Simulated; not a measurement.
**SiC (P6_3mc): V_C (site 1), q = +1**

How does the lattice of SiC (P6_3mc) respond to V_C (site 1) at charge +1, and which states lie at the filling edge? The model is a cell of 108 host atoms with 1 C taken out.

Program: an electronic-structure code. Level of theory: plane-wave PAW DFT, r2SCAN; relaxation and single points of a defect supercell at fixed charge in a uniform background. Results are calculated unless marked as measured.

## (1) Starting point

The cell holds 107 atoms: 54 Si and 53 C. Cell: a = 9.375 Å, b = 9.375 Å, c = 15.334 Å, α = 90.0°, β = 90.0°, γ = 120.0°. It derives from SiC (space group P6_3mc). Nearest the centre at fractional (0.556, 0.444, 0.542): Si88 at 1.91 Å, Si100 at 1.91 Å, Si53 at 1.91 Å, Si51 at 1.92 Å, C47 at 3.12 Å, C94 at 3.12 Å, C11 at 3.12 Å, C106 at 3.12 Å. The cell carries charge +1.

Known beforehand: the electronic dielectric constant, (7.09, 7.09, 7.35), and the static one, (10.43, 10.43, 10.95), computed on the host (DFPT, PBEsol, on the r2SCAN cell), and a cell off the functional's own equilibrium shifts the ionic part.

The relaxed host is scaled by +1.5 % along all axes; the dielectric constants are those of the unstrained host.

The cell's shortest repeat is 9.4 Å.

The run is spin-polarised, with the moment locked to 1 μB.

## (2) Relaxing the atoms, r2SCAN

Each atom starts 0.05 Å or so off its site in a random direction: a symmetric start keeps its symmetry, and would miss off-centre moves and Jahn–Teller distortions. Forces are taken at one point at (¼, ¼, ¼). The cell holds 1 electron fewer than the neutral one, with a uniform background that keeps it neutral on the whole. The electron count is odd, so at least one spin is unpaired; this run locks the moment at 1 μB.

Contents of qp1_M1.relax/input.yaml:

```yaml
crystal:
  lattice:
    - [3.12484495, 0.0, 0.0]
    - [-1.56242248, 2.70619511, 0.0]
    - [0.0, 0.0, 15.33448237]
  atoms:
    - { symbol: Si, position: [0.33333333, 0.66666667, 0.8329854] }
    - { symbol: Si, position: [0.66666667, 0.33333333, 0.3329854] }
    - { symbol: Si, position: [0.66666667, 0.33333333, 0.66650102] }
    - { symbol: Si, position: [0.33333333, 0.66666667, 0.16650102] }
    - { symbol: Si, position: [0.0, 0.0, 0.49972248] }
    - { symbol: Si, position: [0.0, 0.0, 0.99972248] }
    - { symbol: C, position: [0.0, 0.0, 0.87436694] }
    - { symbol: C, position: [0.0, 0.0, 0.37436694] }
    - { symbol: C, position: [0.33333333, 0.66666667, 0.70799668] }
    - { symbol: C, position: [0.66666667, 0.33333333, 0.20799668] }
    - { symbol: C, position: [0.66666667, 0.33333333, 0.54152848] }
    - { symbol: C, position: [0.33333333, 0.66666667, 0.04152848] }
  supercell: [3, 3, 1]
  defects: [{ vacancy: 58 }]
total_charge: 1
basis:
  ecutwfc: 500
  xc_grid: 2
hamiltonian:
  xc: r2scan
  pseudopotentials: { kind: paw, paw: { folder: soft_1 } }
kpoints:
  mp_grid: { grid: [1, 1, 1], shift: [0.25, 0.25, 0.25] }
magnetization:
  spin_polarized: true
  initial_magnetization: 1
  spin_locking: { lock_magnetization: hard }
scf:
  occupations: { method: fixed }
  max_iter: 80
output:
  forces: true
  charged_corrections:
    epsilon: [7.09, 7.09, 7.35]
    static_epsilon: [10.43, 10.43, 10.95]
relax:
  f_tol: 0.02
  max_steps: 80
  random_displacement: { amplitude: 0.05, seed: 5802 }
checkpoint:
  write: "../qp1_M1.relax.run"
  compress: false
  write_wavefunctions: true
  write_every: 100000
```

Launch:

```console
$ dft run input.yaml --threads 4 --pin off --max-ram 15073MiB --backend cpu --events-out ev --progress --plain --runs-dir out
```

Numbers of over 12 decimals in the logs are rounded to 6 here.

The program printed:

```text
[... repeated set-up lines and file paths are left out, and long positions are rounded to six places ...]
Warning: This run holds its total moment fixed (magnetization.spin_locking.lock_magnetization: hard) and mixes its density by anderson or broyden (scf.mixing.algorithm, typed or taken by auto). [...]
Engine: dft, aarch64-unknown-linux-gnu
Pseudopotentials: kind: paw
Pseudopotential: Si, paw, valence charge 4, recommended cutoff 500 eV (meta_gga), soft_1/Si.paw
Pseudopotential: C, paw, valence charge 4, recommended cutoff 500 eV (meta_gga), soft_1/C.paw
Functional definition: r2SCAN
  parameter k0 = 0.174
  parameter k1 = 0.065
  parameter a1 = 4.9479
  exchange = r2scan_x(k0 = k0, k1 = k1, a1 = a1)
  correlation = r2scan_c
Crystal: 107 atoms, lattice volume = 1167.076 Å³
Basis set: ecut = 500 eV, 29623 PW (Γ), exchange–correlation on 144×144×240 points (8 copies of the dense FFT grid, shifted against one another)
Bands: 321, of which v1, the nominal top of the filled ones, is band 214 counted from 1 (213 counted from 0)
Symmetry: 1 space group operations
k-points: 1
Non-local potential: Si, projectors of the file, l = 0: 2, l = 1: 2, l = 2: 1
Non-local potential: C, projectors of the file, l = 0: 2, l = 1: 2, l = 2: 1
PAW form: soft (Blöchl's): semilocal exchange-correlation on the pseudo side does not see the compensation charge
PAW frozen core: Si, regenerated for the run's functional (the file was generated under x = pbe(κ = 0.804, μ = 0.219515), c = pbe(β = 0.066725))
PAW frozen core: C, regenerated for the run's functional (the file was generated under x = pbe(κ = 0.804, μ = 0.219515), c = pbe(β = 0.066725))
PAW one-centre angular grid: Si, 302 points (default); XC on 160 Gauss nodes
PAW one-centre angular grid: C, 302 points (default); XC on 219 of its mesh's 2255 points in the sphere
Initial density: superposition of atomic densities (chi_scale 0.1, normalization cell)
Starting moments: Σ|m| = 1 μB on 107 of 107 sites
Initial wavefunctions: pseudopotential atomic-orbital guess
Functional: x = r2scan, c = r2scan; τ floored in thin density (d = 2e-4 eV/Å³)
SCF iter   1: F=—  HF=-47955.315766 eV  |F-HF|=—  |Δ(HF+E_count)|=         —  Δρ=6.85e-2 (↑6.80e-2 ↓6.85e-2)  dr2=2.83e2  dr2_τ=6.78e0  dr2_m=3.55e-2  M=1.000 μB ∫|m|=1.005 μB  β_m=1.20  ethr=3.10e-3  ⟨swp⟩=5.0  Hψ=2194  notcnv=0  defer=208
preconditioner: auto → Resta (q_TF=auto, 2.307 Å⁻¹)  ε∞=3.9  [insulator: Δε(μ)=0.185 eV  Ē_g=13.256 eV  n_scr=244 (ndim 8)  ℏωp=22.5 eV  f_vac=0.000  ε∞_Penn≈3.9]
spin=Collinear: Resta preconditioning applied to the charge; magnetization (m = ρ↑ − ρ↓) channel mixes plain (no charge-response kernel on spin).
SCF iter   2: F=—  HF=-47899.500398 eV  |F-HF|=—  |Δ(HF+E_count)|=    5.58e1  Δρ=3.91e-2 (↑3.91e-2 ↓3.91e-2)  dr2=8.90e1  dr2_τ=3.78e-1  dr2_m=3.42e-3  M=1.000 μB ∫|m|=1.107 μB  β_m=1.20  ethr=3.10e-3  ⟨swp⟩=3.0  Hψ=1103  notcnv=0  defer=210  κ⁻¹=1.0e0(r=1)
SCF iter   3: F=—  HF=-47883.602794 eV  |F-HF|=—  |Δ(HF+E_count)|=    1.59e1  Δρ=1.52e-2 (↑1.52e-2 ↓1.52e-2)  dr2=7.45e0  dr2_τ=3.29e-2  dr2_m=6.09e-4  M=1.000 μB ∫|m|=1.215 μB  β_m=1.20  ethr=3.10e-3  ⟨swp⟩=3.0  Hψ=1093  notcnv=0  defer=210  κ⁻¹=5.7e-2(r=2)
SCF iter   4: F=—  HF=-47884.330695 eV  |F-HF|=—  |Δ(HF+E_count)|=   7.28e-1  Δρ=1.02e-2 (↑1.02e-2 ↓1.02e-2)  dr2=2.82e0  dr2_τ=1.42e-2  dr2_m=1.37e-4  M=1.000 μB ∫|m|=1.253 μB  β_m=1.20  ethr=1.74e-3  ⟨swp⟩=2.5  Hψ=748  notcnv=0  defer=211  κ⁻¹=3.5e-3(r=3)
SCF iter   5: F=—  HF=-47884.798599 eV  |F-HF|=—  |Δ(HF+E_count)|=   4.68e-1  Δρ=1.10e-3 (↑1.10e-3 ↓1.10e-3)  dr2=4.26e-2  dr2_τ=6.55e-4  dr2_m=3.53e-4  M=1.000 μB ∫|m|=1.246 μB  β_m=1.20  ethr=6.60e-4  ⟨swp⟩=3.0  Hψ=873  notcnv=0  defer=211  κ⁻¹=5.6e-5(r=4)
SCF iter   6: F=—  HF=-47884.802936 eV  |F-HF|=—  |Δ(HF+E_count)|=   4.34e-3  Δρ=6.79e-4 (↑6.79e-4 ↓6.78e-4)  dr2=1.60e-2  dr2_τ=9.39e-5  dr2_m=5.81e-5  M=1.000 μB ∫|m|=1.198 μB  β_m=1.20  ethr=9.98e-6  ⟨swp⟩=3.0  Hψ=771  notcnv=0  defer=211  κ⁻¹=4.5e-5(r=5)
SCF iter   7: F=—  HF=-47884.806979 eV  |F-HF|=—  |Δ(HF+E_count)|=   4.04e-3  Δρ=2.89e-4 (↑2.84e-4 ↓2.89e-4)  dr2=2.72e-3  dr2_τ=1.32e-5  dr2_m=2.67e-5  M=1.000 μB ∫|m|=1.199 μB  β_m=1.20  ethr=3.74e-6  ⟨swp⟩=3.0  Hψ=771  notcnv=0  defer=211  κ⁻¹=5.4e-6(r=6)
SCF iter   8: F=—  HF=-47884.807349 eV  |F-HF|=—  |Δ(HF+E_count)|=   3.70e-4  Δρ=1.56e-4 (↑1.56e-4 ↓1.51e-4)  dr2=9.13e-4  dr2_τ=3.27e-6  dr2_m=9.37e-6  M=1.000 μB ∫|m|=1.191 μB  β_m=1.20  ethr=6.37e-7  ⟨swp⟩=2.0  Hψ=967  notcnv=0  defer=211  κ⁻¹=2.9e-6(r=7)
SCF iter   9: F=—  HF=-47884.807627 eV  |F-HF|=—  |Δ(HF+E_count)|=   2.78e-4  Δρ=4.52e-5 (↑3.72e-5 ↓4.52e-5)  dr2=7.12e-5  dr2_τ=2.76e-7  dr2_m=2.55e-6  M=1.000 μB ∫|m|=1.191 μB  β_m=1.20  ethr=2.14e-7  ⟨swp⟩=2.0  Hψ=865  notcnv=0  defer=211  κ⁻¹=3.4e-7(r=8)
SCF iter  10: F=—  HF=-47884.807654 eV  |F-HF|=—  |Δ(HF+E_count)|=   2.72e-5  Δρ=2.40e-5 (↑2.14e-5 ↓2.40e-5)  dr2=1.97e-5  dr2_τ=8.48e-8  dr2_m=1.06e-6  M=1.000 μB ∫|m|=1.190 μB  β_m=1.20  ethr=1.67e-8  ⟨swp⟩=2.5  Hψ=862  notcnv=0  defer=211  κ⁻¹=2.3e-7(r=8)
SCF iter  11: F=—  HF=-47884.807665 eV  |F-HF|=—  |Δ(HF+E_count)|=   1.10e-5  Δρ=1.55e-5 (↑1.55e-5 ↓1.20e-5)  dr2=9.67e-6  dr2_τ=2.93e-8  dr2_m=3.45e-7  M=1.000 μB ∫|m|=1.189 μB  β_m=1.20  ethr=2.34e-9  ⟨swp⟩=4.5  Hψ=1826  notcnv=0  κ⁻¹=4.2e-7(r=8)
SCF iter  12: F=—  HF=-47884.807667 eV  |F-HF|=—  |Δ(HF+E_count)|=   2.29e-6  Δρ=7.61e-6 (↑7.61e-6 ↓7.25e-6)  dr2=2.37e-6  dr2_τ=8.91e-9  dr2_m=6.22e-8  M=1.000 μB ∫|m|=1.190 μB  β_m=1.20  ethr=2.26e-9  ⟨swp⟩=4.5  Hψ=1824  notcnv=0  κ⁻¹=3.5e-7(r=8)
SCF iter  13: F=-47884.807668 eV  HF=-47884.807668 eV  |F-HF|=7.30e-8  |Δ(HF+E_count)|=   3.29e-7  Δρ=3.94e-6 (↑3.59e-6 ↓3.94e-6)  dr2=5.00e-7  dr2_τ=3.51e-9  dr2_m=2.22e-8  M=1.000 μB ∫|m|=1.190 μB  ethr=5.55e-10  ⟨swp⟩=4.0  Hψ=1432  notcnv=0
SCF 1 converged in 13 iterations: F = -47884.807668 eV  dr2 = 5.00e-7
  greatest PAW one-centre occupation: 0.664 electrons in one spin orbital (limit 2), on the C atom at site 102 (counted from 0), in its partial waves of l = 0
relax step   1: F+E_penalty+E_count = -47884.80766766 eV  Δ(F+E_penalty+E_count) = +0.000e0 eV  max|allowed force component| = 2.200e0 eV/Å  Δτ_max = 0.0000 Å  (13 SCF iters, dr2 threshold 1.00e-5 eV, accepted)
[... the SCF cycles and remarks between the steps are left out from here to the last step ...]
relax step   2: F+E_penalty+E_count = -47887.32317257 eV  Δ(F+E_penalty+E_count) = -2.516e0 eV  max|allowed force component| = 1.136e0 eV/Å  Δτ_max = 0.1482 Å  (8 SCF iters, dr2 threshold 1.00e-4 eV, accepted)
[...]
SCF iter   5: F=—  HF=-47888.241508 eV  |F-HF|=—  |Δ(HF+E_count)|=   1.81e-4  Δρ=2.07e-5 (↑2.06e-5 ↓2.07e-5)  dr2=1.90e-5  dr2_τ=6.12e-8  dr2_m=2.93e-7  M=1.000 μB ∫|m|=1.225 μB  β_m=1.20  ethr=5.82e-8  ⟨swp⟩=3.0  Hψ=891  notcnv=0  defer=201  κ⁻¹=9.5e-4(r=4)
SCF iter   6: F=—  HF=-47888.241040 eV  |F-HF|=—  |Δ(HF+E_count)|=   4.68e-4  Δρ=1.10e-5 (↑1.10e-5 ↓1.08e-5)  dr2=4.97e-6  dr2_τ=1.50e-8  dr2_m=7.80e-8  M=1.000 μB ∫|m|=1.226 μB  β_m=1.20  ethr=4.44e-9  ⟨swp⟩=2.5  Hψ=802  notcnv=0  defer=200  κ⁻¹=4.9e-4(r=5)
SCF iter   7: F=—  HF=-47888.241041 eV  |F-HF|=—  |Δ(HF+E_count)|=   1.85e-6  Δρ=5.03e-6 (↑4.66e-6 ↓5.03e-6)  dr2=7.87e-7  dr2_τ=3.03e-9  dr2_m=2.60e-8  M=1.000 μB ∫|m|=1.226 μB  β_m=1.20  ethr=1.16e-9  ⟨swp⟩=3.0  Hψ=868  notcnv=0  defer=200  κ⁻¹=1.1e-4(r=6)
SCF iter   8: F=—  HF=-47888.241042 eV  |F-HF|=—  |Δ(HF+E_count)|=   5.16e-7  Δρ=2.29e-6 (↑2.29e-6 ↓2.28e-6)  dr2=1.89e-7  dr2_τ=8.81e-10  dr2_m=4.79e-9  M=1.000 μB ∫|m|=1.226 μB  β_m=1.20  ethr=1.84e-10  ⟨swp⟩=3.0  Hψ=871  notcnv=0  defer=200  κ⁻¹=3.8e-5(r=7)
SCF iter   9: F=—  HF=-47888.241042 eV  |F-HF|=—  |Δ(HF+E_count)|=   1.35e-7  Δρ=1.09e-6 (↑1.06e-6 ↓1.09e-6)  dr2=3.68e-8  dr2_τ=1.54e-10  dr2_m=1.35e-9  M=1.000 μB ∫|m|=1.226 μB  β_m=1.20  ethr=2.34e-11  ⟨swp⟩=4.5  Hψ=1826  notcnv=0  κ⁻¹=5.6e-6(r=8)
SCF iter  10: F=-47888.241042 eV  HF=-47888.241042 eV  |F-HF|=3.00e-9  |Δ(HF+E_count)|=   3.25e-8  Δρ=5.22e-7 (↑5.22e-7 ↓5.11e-7)  dr2=9.27e-9  dr2_τ=3.73e-11  dr2_m=2.15e-10  M=1.000 μB ∫|m|=1.226 μB  ethr=8.62e-12  ⟨swp⟩=4.0  Hψ=1463  notcnv=0
SCF 8 converged in 10 iterations: F = -47888.241042 eV  dr2 = 9.27e-9
relax step   8: F+E_penalty+E_count = -47888.24104213 eV  Δ(F+E_penalty+E_count) = -1.366e-3 eV  max|allowed force component| = 1.965e-2 eV/Å  Δτ_max = 0.0155 Å  (10 SCF iters, accepted)
NSCF: frozen V_eff on 1 k-points
the band table was solved once a step of the walk had ended and its energy, with any forces and stress, was formed, with the checks that follow a solve (3426 applications of the Hamiltonian). They found nothing against the state; [...]
iter 1 solved again at ethr=2.16e-12 eV; its pass at ethr=3.10e-3 eV (dr2=9.24e-9 eV) is discarded
SCF iter   1: F=—  HF=-47888.241042 eV  |F-HF|=—  |Δ(HF+E_count)|=         —  Δρ=5.22e-7 (↑5.22e-7 ↓5.11e-7)  dr2=9.23e-9  dr2_τ=3.73e-11  dr2_m=2.15e-10  M=1.000 μB ∫|m|=1.226 μB  β_m=1.20  ethr=2.16e-12  ⟨swp⟩=2.0  Hψ=2182  notcnv=0
SCF iter   2: F=-47888.241042 eV  HF=-47888.241042 eV  |F-HF|=2.95e-9  |Δ(HF+E_count)|=   1.89e-9  Δρ=3.83e-7 (↑3.83e-7 ↓3.72e-7)  dr2=5.12e-9  dr2_τ=1.77e-11  dr2_m=2.79e-11  M=1.000 μB ∫|m|=1.226 μB  ethr=2.16e-12  ⟨swp⟩=3.0  Hψ=1080  notcnv=0
SCF 9 converged in 2 iterations: F = -47888.241042 eV  dr2 = 5.12e-9
NSCF: frozen V_eff on 1 k-points
the band table was solved once a step of the walk had ended and its energy, with any forces and stress, was formed, with the checks that follow a solve (2030 applications of the Hamiltonian). They found nothing against the state; [...]
SCF converged after 2 iterations
Stability not checked: this state was not tested for a lower state beside it, because the mixer in use, unlike msr1, does not test its closes by its own steps (another_mixer; see scf.mixing.algorithm and scf.lower_state_search)
Magnetization: 1.0000 μB (214.0000 up, 213.0000 down)
Absolute magnetization: 1.2308 μB (∫|ρ↑−ρ↓|, with the PAW one-centre terms)
Spin contamination: 0.0227 ħ² per cell (⟨S²⟩ above its minimum at these occupations)
Per-site moments (μB) at R_I (Å): [(-4.448045986110447e-5, 0.786845), (0.000919013, 0.786904), (0.000655786, 0.786326), [... 104 left out ...]
Free energy (F): -47888.241042 eV
Harris-Foulkes:  -47888.241042 eV  (|F-HF|=2.95e-9)
Internal energy: -47888.241042 eV  (E = F + TS)
E sigma→0 (E₀):  -47888.241042 eV
Fermi energy:    9.984245 (↑ 9.984245, ↓ 8.445490) eV
--- Per-component energies (eV) ---
  E_band       = 1136.249621
  E_kinetic    = 6967.960501
  E_local      = -5393.491478  (includes V_loc(G=0)·N_el)
  E_nonlocal   = 2329.817096
  E_hartree    = 1821.864615
  E_xc         = -5372.263537
  E_vxc        = -6216.980653  (∫ρ·V_xc dr)
  E_paw        = -33360.967414  (= ΣΔE_a)
  E_vpaw       = -484.521552  (= ΣTr[D̂ρ^β])
  E_aug_tail   = 0.000825  (compensation charges beyond the density's cutoff)
  E_vtau       = 289.735755  (kinetic-family band-sum trace: ∫τ·v_τ [+ j·A + Jᵃ·Aᵃ] dr)
  E_ewald      = -14875.721247
  E_core_change = -5.440403  (= ΣΔE_core)
  E_smearing   = -0.000000  (= −TS)
  E_closure    = 0.000000  (closes the sum)
  E_deformation_potential = 17.186642  (in the stress; not in F)
  Σ components = -47888.241042   (vs F -47888.241042, Δ=0.00e0)
--- Forces (eV/Å), atoms counted from 1 ---
  atom   1  Si     0.00055931    -0.00181754    -0.00279593
  atom   2  Si    -0.00471256    -0.00058927    -0.00107401
  [... 8 atoms left out ...]
  atom  11  C     -0.00780671    -0.00249042    -0.00280619
  [... 11 atoms left out ...]
  atom  23  C     -0.01472968     0.00346900     0.00153365
  [... 23 atoms left out ...]
  atom  47  C     -0.00567663     0.01008000     0.00119497
  [... 3 atoms left out ...]
  atom  51  Si     0.00898867     0.01523126     0.00208592
  [... 1 atom left out ...]
  atom  53  Si     0.01483025    -0.01963597    -0.00713959
  [... 16 atoms left out ...]
  atom  70  C     -0.00637575    -0.00239034    -0.00098413
  [... 17 atoms left out ...]
  atom  88  Si     0.00392825    -0.01153525     0.00138951
  [... 5 atoms left out ...]
  atom  94  C     -0.01210459    -0.00071113    -0.00083145
  [... 5 atoms left out ...]
  atom 100  Si     0.01117293     0.00888909     0.01749557
  [... 5 atoms left out ...]
  atom 106  C     -0.00907535     0.00031384    -0.00437154
  [... 1 atom left out ...]
  max |Σ_I F_I| component: 8.78e-2 eV/Å
--- Charged-cell corrections in eV (Makov–Payne, q = +1.000 e, ε = [10.430, 10.430, 10.950]) ---
  F (periodic)     = -47888.241042  (uncorrected; the corrections below are reported, never added to it)
  E_corr1          = +0.164062  (monopole, q²α_M/2ε̄L, of the cell on which ε is isotropic)
  F Makov-Payne    = -47888.076980  (F + E_corr1; no measured alignment; for a localised charge, not one spread in a band: unchecked)
  no potential alignment in this run, which stands beside a crystal: run the host's input off dft write-host-input, and read the two finished runs by dft place-levels (neither reads a slab, a wire or a sheet, whose cell leaves a vacuum)
--- Band table (eV) ---
  k-point 0 ↑: bands = ["-6.7104", "-6.4381", "-6.2650", "-6.2074", [... 313 left out ...] "17.0890", "17.1335", "17.1414", "17.1980"]
  k-point 0 ↓: bands = ["-6.6985", "-6.4303", "-6.2597", "-6.1929", [... 313 left out ...] "17.1121", "17.1496", "17.1576", "17.2065"]
--- Relaxed structure (8 steps of the walk, 6 accepted, 0 SCFs on fresh bases) ---
  F+E_penalty+E_count = -47888.24104213 eV   max|allowed force component| = 1.965e-2 eV/Å
  atoms:
    - { symbol: Si, position: [0.110787, 0.221340, 0.832962] }
    - { symbol: Si, position: [0.221765, 0.110986, 0.332496] }
    [... 8 atoms left out ...]
    - { symbol: C, position: [0.218182, 0.106798, 0.541726] }
    [... 11 atoms left out ...]
    - { symbol: C, position: [0.221802, 0.444963, 0.541815] }
    [... 23 atoms left out ...]
    - { symbol: C, position: [0.554339, 0.112896, 0.541756] }
    [... 3 atoms left out ...]
    - { symbol: Si, position: [0.553073, 0.442595, 0.670905] }
    [... 1 atom left out ...]
    - { symbol: Si, position: [0.321652, 0.323863, 0.500453] }
    [... 16 atoms left out ...]
    - { symbol: C, position: [0.555637, 0.777412, 0.541539] }
    [... 17 atoms left out ...]
    - { symbol: Si, position: [0.671607, 0.331285, 0.497928] }
    [... 5 atoms left out ...]
    - { symbol: C, position: [0.888793, 0.446501, 0.541783] }
    [... 5 atoms left out ...]
    - { symbol: Si, position: [0.677538, 0.678201, 0.498489] }
    [... 5 atoms left out ...]
    - { symbol: C, position: [0.893519, 0.781908, 0.541410] }
    [... 1 atom left out ...]
```

The job ended after 9.1 min (4 threads of Arm Neoverse V2, shared host; peak memory 5.4 GiB).

Relaxation path:

```csv
step,energy less that of the first step (eV),largest force component (eV/Å)
1,0.0000,2.1998
2,-2.5155,1.1360
3,-3.4199,0.1349
4,-3.4169,0.3343
5,-3.4307,0.0585
6,-3.4320,0.0421
7,-3.4292,0.1802
8,-3.4334,0.0197
```

Relaxation steps 4, 7 were tried and not accepted.

The atoms that moved most (Å, from the sites as typed, ahead of the random displacement, the mean shift of all atoms taken out):

```csv
atom,dx,dy,dz,length
Si100,0.048,0.093,-0.016,0.106
Si53,-0.065,-0.077,0.014,0.102
Si51,-0.014,-0.015,0.071,0.074
Si88,0.056,-0.017,-0.024,0.064
C106,0.025,0.033,0.001,0.041
C11,-0.017,-0.035,0.006,0.040
C92,-0.005,-0.006,-0.026,0.028
C47,-0.019,0.014,0.007,0.025
```

The largest force component ends at 0.0197 eV/Å, within the tolerance of 0.02 eV/Å. The energy fell by 3.43 eV, counted from the randomly displaced start.

Neighbours of the ideal centre at the end:

```csv
atom,distance (Å)
Si88,1.977
Si51,1.984
Si53,2.001
Si100,2.010
C92,3.097
C47,3.102
C57,3.108
C94,3.114
C91,3.117
C45,3.120
C56,3.120
C70,3.121
C23,3.131
C103,3.144
C11,3.164
C106,3.166
```

(Continued in part 2 of 2.)

[Logs are printed without paths, hosts, clocks, repeated set-up lines and the standing remarks that a program may print on its own settings, such as how far it seeks lower states.]

[Hosts, paths, dates, database ids (printed as entryN), source tags and the programs' standing remarks are cut or masked in the printed files.]

[A defect's name tells the site on which it was built; relaxed atoms can leave that site.]

[For some hosts the program warned that the k-mesh of the response run may be too coarse for force constants and the static dielectric constant; such warnings are not shown here.]
